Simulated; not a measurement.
# CuCl (R3m): relaxing the cell for a phonon run, part 2 of 2

Wanted: the relaxed cell of CuCl (R3m).

DFT LDA, scalar-relativistic, plane waves, PAW; PAW set soft_1.

So far. Step 2 (Probe on a coarse mesh): The coarse mesh shows a gap of 0.41 eV and a pressure of -5.8 GPa.

## Step 4: Relaxation, k-mesh 9×9×9

The relaxation is repeated from its end, on the mesh and smearing that suit the cell and gap now reached.

input.yaml reads:

```yaml
crystal:
  lattice:
    - [1.8421888924, 1.063588253, 3.0030764874]
    - [-1.8421888924, 1.063588253, 3.0030764874]
    - [0.0, -2.1271765059, 3.0030764874]
  atoms:
    - { symbol: Cu, position: [0.9912881128, 0.9912881128, 0.9912881128] }
    - { symbol: Cl, position: [0.2417118872, 0.2417118872, 0.2417118872] }
kpoints:
  mp_grid: { grid: [9, 9, 9] }
hamiltonian:
  xc: lda
  pseudopotentials: { kind: paw, paw: { folder: soft_1 }, xc_functional: pbe }
scf:
  occupations: { method: gaussian, width: 0.02 }
output:
  forces: true
  stress: true
  eigenvalues: true
  write_density: true
  write_potential: true
  elf: true
  volumetric_format: npy
relax:
  adjacent_minimum: "off"
  f_tol: 0.005
  max_steps: 80
  cell: { stress_tol: 0.05 }
```

The run is started by

```
> dft run input.yaml --threads 4 --pin off --max-ram 10240MiB --backend cpu --events-out ev --progress --plain --runs-dir out
```

Numbers of over 12 decimals in the logs are rounded to 6 here.

The log of the run:

```text
[...]
Crystal: 2 atoms, lattice volume = 35.304 Å³
Basis set: ecut = 420 eV, 701 PW (Γ)
Bands: 17, of which v1, the nominal top of the filled ones, is band 13 counted from 1 (12 counted from 0)
Symmetry: 6 space group operations
[...]
k-points: 85 of 729 (time reversal used)
[...]
k-point 84: bands = [... 9 lower, 6.5242, 6.6598, 7.5090, 7.6585, 11.8582, 14.6803, 15.7474, 15.9758]
--- Relaxed structure (1 steps of the walk, 1 accepted, 1 SCFs on fresh bases) ---
[...]
cell:  # Å, volume = 35.3041 Å³
    - [1.842189, 1.063588, 3.003076]
    - [-1.842189, 1.063588, 3.003076]
    - [0.0, -2.127177, 3.003076]
  atoms:
    - { symbol: Cu, position: [0.9912881128, 0.9912881128, 0.991288] }
    - { symbol: Cl, position: [0.2417118872, 0.2417118872, 0.241712] }
[key lines of the parts left out:]
SCF converged after 7 iterations
Free energy (F): -7600.574936 eV
Fermi energy:    8.759921 eV
P = ⅓ Tr σ = -0.0157 GPa (-0.157 kbar)
```

It took 2.3 s on 4 threads of Intel Xeon 6975P-C (Granite Rapids), shared host; peak memory 0.45 GiB; 7.6 s of CPU time.

Little changed from the start: no atom moved by 0.005 Å and no cell edge by 0.1 %.

This step gave:

* pressure: -0.01567 GPa
* gap on the k-mesh: 0.6372 eV
* direct gap on mesh: 0.6372 eV

Valence density in the ac plane of the conventional cell at fractional y = 0.333, with atoms of Cu and Cl within 0.2 Å of it. It is the smooth field of the valence electrons, not physical close to the nuclei.

Ten steps, logarithmic in the rise over the least value, from '_' (0 e/Å³) to '@' (46 e/Å³), each cell a mean:
```
..........__________________
..........__________________
__........__________________
____________________________
____________________________
____________________________
____________________________
______________............__
__________....::------::::..
__________..::----::::--::..
__________..::----::::--::..
____________..::------::....
______________....::::....__
______________..........____
____________..::==++++--..__
____________::++%%@@@@**::..
__________..::++%%@@@@**::..
..............::==++++--....
__......________........____
____________________________
____________________________
____________________________
____________________________
____....____________________
```
Columns run along a (3.7 Å), rows up along c (9.0 Å), edges of the conventional cell, whose origin can differ from the input's. Atoms in or near the plane, at fractional coordinates: Cu at (0.67, 0.32), Cl at (0.67, 0.58).

Electrostatic potential energy in the ac plane of the conventional cell at fractional y = 0.333, with atoms of Cu and Cl within 0.2 Å of it. With pseudopotentials it is smooth inside the atoms' cores, unlike the true potential.

Values in eV, 24 rows by 14 columns, each cell a mean:
```
  8   6   4   5   7   9  11  12  12  12  12  12  11  10
  8   6   5   5   7   9  11  12  12  13  12  12  11  10
  9   7   6   7   8  10  11  12  12  13  13  12  12  11
 11  10   9   9  10  11  12  12  13  13  13  12  12  12
 12  11  11  11  11  12  12  13  13  13  13  13  12  12
 11  11  11  11  11  12  12  12  12  12  12  12  12  12
 10  10   9   9  10  11  11  11  11  10  11  11  11  11
  9   8   7   7   9   9   9   7   3   0   1   6   9  10
  8   8   7   7   8   8   3 -13 -25 -30 -27 -17   0   7
  9   9   9   9   9   6  -5 -28 -35 -36 -35 -31 -13   4
 10  11  11  11  10   7  -5 -28 -35 -36 -35 -31 -12   5
 11  12  12  12  11   9   4 -11 -24 -28 -26 -16   1   8
 12  12  12  12  12  11   9   6   2   0   1   5   9  11
 12  12  12  12  12  11   9   5   0  -3  -1   4   8  10
 11  12  12  12  11   9   3 -13 -27 -32 -29 -18  -1   8
 10  11  11  11  10   7  -6 -31 -36 -36 -36 -35 -14   4
  9   9   9   9   9   6  -6 -31 -36 -36 -36 -35 -14   3
  8   8   7   8   8   8   3 -13 -26 -31 -28 -17  -1   7
  9   8   7   8   9  10   9   6   2  -1   1   5   8   9
 11  10   9  10  10  11  11  11  10  10  10  11  11  11
 12  11  11  11  12  12  12  12  12  12  12  12  12  12
 11  11  11  11  11  12  12  12  13  13  13  12  12  12
 10   9   9   9  10  11  12  12  12  13  13  12  12  11
  9   7   6   7   8  10  11  12  12  13  12  12  11  10
```
Columns run along a (3.7 Å; values clipped at the 3rd and 97th percentile), rows up along c (9.0 Å), edges of the conventional cell, whose origin can differ from the input's. Atoms in or near the plane, at fractional coordinates: Cu at (0.67, 0.32), Cl at (0.67, 0.58).

ELF in the ac plane of the conventional cell at fractional y = 0.333, with atoms of Cu and Cl within 0.2 Å of it. It is the smooth field of the valence electrons, not physical close to the nuclei.

Values, 24 rows by 14 columns, each cell a mean:
```
0.26 0.28 0.29 0.29 0.27 0.23 0.17 0.08 0.04 0.02 0.03 0.06 0.14 0.20
0.40 0.46 0.48 0.47 0.43 0.33 0.21 0.09 0.04 0.02 0.03 0.06 0.16 0.28
0.47 0.57 0.61 0.58 0.51 0.36 0.21 0.08 0.03 0.01 0.02 0.05 0.16 0.30
0.38 0.48 0.53 0.51 0.42 0.28 0.15 0.05 0.02 0.01 0.01 0.03 0.10 0.22
0.18 0.25 0.28 0.26 0.21 0.13 0.06 0.03 0.02 0.01 0.01 0.02 0.05 0.10
0.10 0.13 0.14 0.13 0.11 0.08 0.06 0.06 0.08 0.10 0.09 0.07 0.06 0.07
0.12 0.14 0.16 0.15 0.13 0.13 0.17 0.29 0.38 0.43 0.40 0.32 0.20 0.13
0.15 0.16 0.17 0.16 0.15 0.23 0.43 0.65 0.73 0.76 0.75 0.69 0.51 0.28
0.21 0.15 0.15 0.15 0.18 0.42 0.70 0.83 0.80 0.74 0.78 0.83 0.76 0.53
0.32 0.15 0.13 0.14 0.26 0.58 0.81 0.81 0.61 0.38 0.52 0.77 0.83 0.69
0.37 0.16 0.10 0.13 0.29 0.63 0.81 0.80 0.61 0.41 0.53 0.76 0.83 0.72
0.29 0.11 0.06 0.09 0.23 0.52 0.73 0.82 0.81 0.79 0.80 0.83 0.77 0.61
0.14 0.05 0.03 0.04 0.10 0.26 0.43 0.57 0.64 0.68 0.66 0.59 0.48 0.32
0.08 0.05 0.03 0.04 0.07 0.13 0.17 0.20 0.21 0.21 0.21 0.20 0.18 0.14
0.12 0.11 0.11 0.10 0.11 0.13 0.16 0.16 0.17 0.20 0.18 0.16 0.16 0.14
0.18 0.25 0.30 0.26 0.19 0.15 0.16 0.18 0.34 0.54 0.42 0.20 0.16 0.15
0.30 0.47 0.56 0.51 0.34 0.18 0.15 0.17 0.33 0.57 0.42 0.19 0.15 0.16
0.45 0.62 0.68 0.65 0.51 0.26 0.15 0.15 0.18 0.21 0.19 0.16 0.15 0.21
0.50 0.63 0.68 0.66 0.55 0.32 0.17 0.15 0.17 0.18 0.17 0.15 0.16 0.27
0.39 0.50 0.55 0.52 0.43 0.27 0.15 0.12 0.13 0.14 0.14 0.12 0.14 0.23
0.19 0.24 0.27 0.25 0.20 0.13 0.08 0.06 0.06 0.06 0.06 0.06 0.07 0.11
0.10 0.11 0.12 0.12 0.10 0.08 0.06 0.03 0.03 0.02 0.02 0.03 0.05 0.07
0.12 0.13 0.13 0.13 0.13 0.11 0.08 0.05 0.03 0.02 0.02 0.04 0.07 0.10
0.16 0.16 0.16 0.17 0.16 0.15 0.12 0.07 0.04 0.02 0.03 0.06 0.10 0.14
```
Columns run along a (3.7 Å), rows up along c (9.0 Å), edges of the conventional cell, whose origin can differ from the input's. Atoms in or near the plane, at fractional coordinates: Cu at (0.67, 0.32), Cl at (0.67, 0.58).

In this step the volume went from 17.65 to 17.65 Å³/atom.

## Step 5: Relaxing to small forces for the phonons

Phonons need a cell at rest on their own settings, so the relaxation is repeated with tight tolerances on forces and stress, using the mesh and the filling of the phonon run that follows.

input.yaml, as its differences from that of step 4:

```diff
@@ -14,3 +14,3 @@
 scf:
-  occupations: { method: gaussian, width: 0.02 }
+  occupations: { method: fixed }
 output:
@@ -25,4 +25,4 @@
   adjacent_minimum: "off"
-  f_tol: 0.005
-  max_steps: 80
-  cell: { stress_tol: 0.05 }
+  f_tol: 0.001
+  max_steps: 60
+  cell: { stress_tol: 0.01 }
```

The log of the run:

```text
[...]
Crystal: 2 atoms, lattice volume = 35.304 Å³
Basis set: ecut = 420 eV, 701 PW (Γ)
Bands: 17, of which v1, the nominal top of the filled ones, is band 13 counted from 1 (12 counted from 0)
Symmetry: 6 space group operations
[...]
k-points: 85 of 729 (time reversal used)
[...]
k-point 84: bands = [... 9 lower, 6.5255, 6.6590, 7.5099, 7.6587, 11.8723, 14.6909, 15.7626, 15.9759]
--- Relaxed structure (4 steps of the walk, 4 accepted, 1 SCFs on fresh bases) ---
[...]
cell:  # Å, volume = 35.2963 Å³
    - [1.841042, 1.062926, 3.006153]
    - [-1.841042, 1.062926, 3.006153]
    - [0, -2.125852, 3.006153]
  atoms:
    - { symbol: Cu, position: [0.991490, 0.991490, 0.991490] }
    - { symbol: Cl, position: [0.241510, 0.241510, 0.241510] }
[key lines of the parts left out:]
SCF converged after 10 iterations
Free energy (F): -7600.574954 eV
Fermi energy:    8.443100 eV
P = ⅓ Tr σ = 0.0009 GPa (0.009 kbar)
```

The job ended after 3.9 s (4 threads; peak memory 0.45 GiB; 14 s of CPU time).

Step by step:

```
step  energy less that of the first step (eV)  largest force component (eV/Å)  pressure (GPa)  volume (Å³)
   1                                   0.0000                          0.0013           -0.02        35.30
   2                                   0.0000                          0.0020           -0.01        35.30
   3                                   0.0000                          0.0030            0.00        35.30
   4                                   0.0000                          0.0001            0.00        35.30
  5*                                   0.0000                          0.0001            0.00        35.30
```

Relaxation steps marked * repeat the geometry before them on a plane-wave basis chosen anew for their cell, so energy and pressure can jump there.

The run keeps the 6 symmetry operations that it works with, so distortions that break them were not tested.

```
     cell as run  before  after  change
           a (Å)   3.680  3.682  +0.0 %
           b (Å)   3.680  3.682  +0.0 %
           c (Å)   3.680  3.682  +0.0 %
           α (°)   60.08  60.00  -0.1 %
           β (°)   60.08  60.00  -0.1 %
           γ (°)   60.08  60.00  -0.1 %
volume (Å³/atom)   17.65  17.65  -0.0 %
```

Final coordinates:

```
Cu Cl
1.0
     1.84104    1.06293    3.00615
    -1.84104    1.06293    3.00615
     0.00000   -2.12585    3.00615
Cu Cl
1 1
Direct
  0.99149 0.99149 0.99149
  0.24151 0.24151 0.24151
```

Numbers from this step:

```
pressure           : 9.19e-4 GPa
gap on the k-mesh  : 0.6391 eV
direct gap on mesh : 0.6391 eV
```

Electrostatic potential energy in the ac plane of the conventional cell at fractional y = 0.333, with atoms of Cu and Cl within 0.2 Å of it. With pseudopotentials it is smooth inside the atoms' cores, unlike the true potential.

Ten even steps from '0' (-36 eV) to '9' (13 eV), each cell a mean:
```
98888999999999
98888999999999
98889999999999
99999999999999
99999999999999
99999999999999
99999999999999
99889998877899
99889984211478
99999861000148
99999861000148
99999985212479
99999998777899
99999998767899
99999984201379
99999861000048
99999861000048
99889984211378
99899998777899
99999999999999
99999999999999
99999999999999
99999999999999
98889999999999
```
Columns run along a (3.7 Å; values clipped at the 3rd and 97th percentile), rows up along c (9.0 Å), edges of the conventional cell, whose origin can differ from the input's. Atoms in or near the plane, at fractional coordinates: Cu at (0.67, 0.32), Cl at (0.67, 0.57).

Valence density in the ac plane of the conventional cell at fractional y = 0.333, with atoms of Cu and Cl within 0.2 Å of it. It is the smooth field of the valence electrons, not physical close to the nuclei.

Ten steps, logarithmic in the rise over the least value, from '0' (0 e/Å³) to '9' (46 e/Å³), each cell a mean:
```
11111000000000
11111000000000
01111000000000
00000000000000
00000000000000
00000000000000
00000000000000
00000001111110
00000112333221
00000123322321
00000123322321
00000012333211
00000001122110
00000001111100
00000012455310
00000025899621
00000125899621
11111012455311
01110000111100
00000000000000
00000000000000
00000000000000
00000000000000
00110000000000
```
Columns run along a (3.7 Å), rows up along c (9.0 Å), edges of the conventional cell, whose origin can differ from the input's. Atoms in or near the plane, at fractional coordinates: Cu at (0.67, 0.32), Cl at (0.67, 0.57).

ELF in the ac plane of the conventional cell at fractional y = 0.333, with atoms of Cu and Cl within 0.2 Å of it. It is the smooth field of the valence electrons, not physical close to the nuclei.

Ten even steps from '_' (0.01) to '@' (0.83), each cell a mean:
```
::--------::..__________..::
==++++++++--::__________..--
++**##****==::__________..--
==++****++--..__________..::
::::----::..______________..
..........________..________
..............--======--::..
..........::++##%%@@%%%%**--
::......::==%%@@@@%%@@@@@@**
--......::**@@@@##==**@@@@%%
==......--##@@@@##==**@@@@%%
--..____::**%%@@@@@@@@@@@@##
..______..--++**##%%####++--
__________....::::::::::::..
..................::::......
::::----::....::--**==::....
--++****==::....--**==::....
++##%%##**--....::::::....::
++##%%##**--......::......--
==++****++--..............::
::::--::::..______________..
..........__________________
............______________..
..............__________....
```
Columns run along a (3.7 Å), rows up along c (9.0 Å), edges of the conventional cell, whose origin can differ from the input's. Atoms in or near the plane, at fractional coordinates: Cu at (0.67, 0.32), Cl at (0.67, 0.57).

The largest force component left is 0.067 meV/Å and the pressure is 0.001 GPa, within the tolerances set. The cell now holds 17.65 Å³/atom. Within 0.01 Å the structure now has space group F-43m, not the R3m of the start.

## Step 6: Summary of results

```yaml
space_group_after_relaxation_within_0p01_a: F-43m
lattice_constant_a: 5.207 Å
lattice_constant_b: 5.207 Å
lattice_constant_c: 5.207 Å
volume_per_atom: 17.6 Å³
gap_on_the_k_mesh: 0.639 eV
```

In words: The largest force component left is 0.067 meV/Å and the pressure is 0.001 GPa, within the tolerances set. The cell now holds 17.65 Å³/atom. Within 0.01 Å the structure now has space group F-43m, not the R3m of the start. The relaxation keeps the symmetry of its start, so it says nothing on stability against lower symmetry. The relaxed cell left the space group of the starting entry, even within 0.1 Å, so it may not be the phase that the entry, or a measurement on it, describes. The PAW files were made for PBE and serve the other functionals too.

[Logs are printed without paths, hosts, clocks, repeated set-up lines and the standing remarks that a program may print on its own settings, such as how far it seeks lower states.]

[Hosts, paths, dates, database ids (printed as entryN), source tags and the programs' standing remarks are cut or masked in the printed files.]
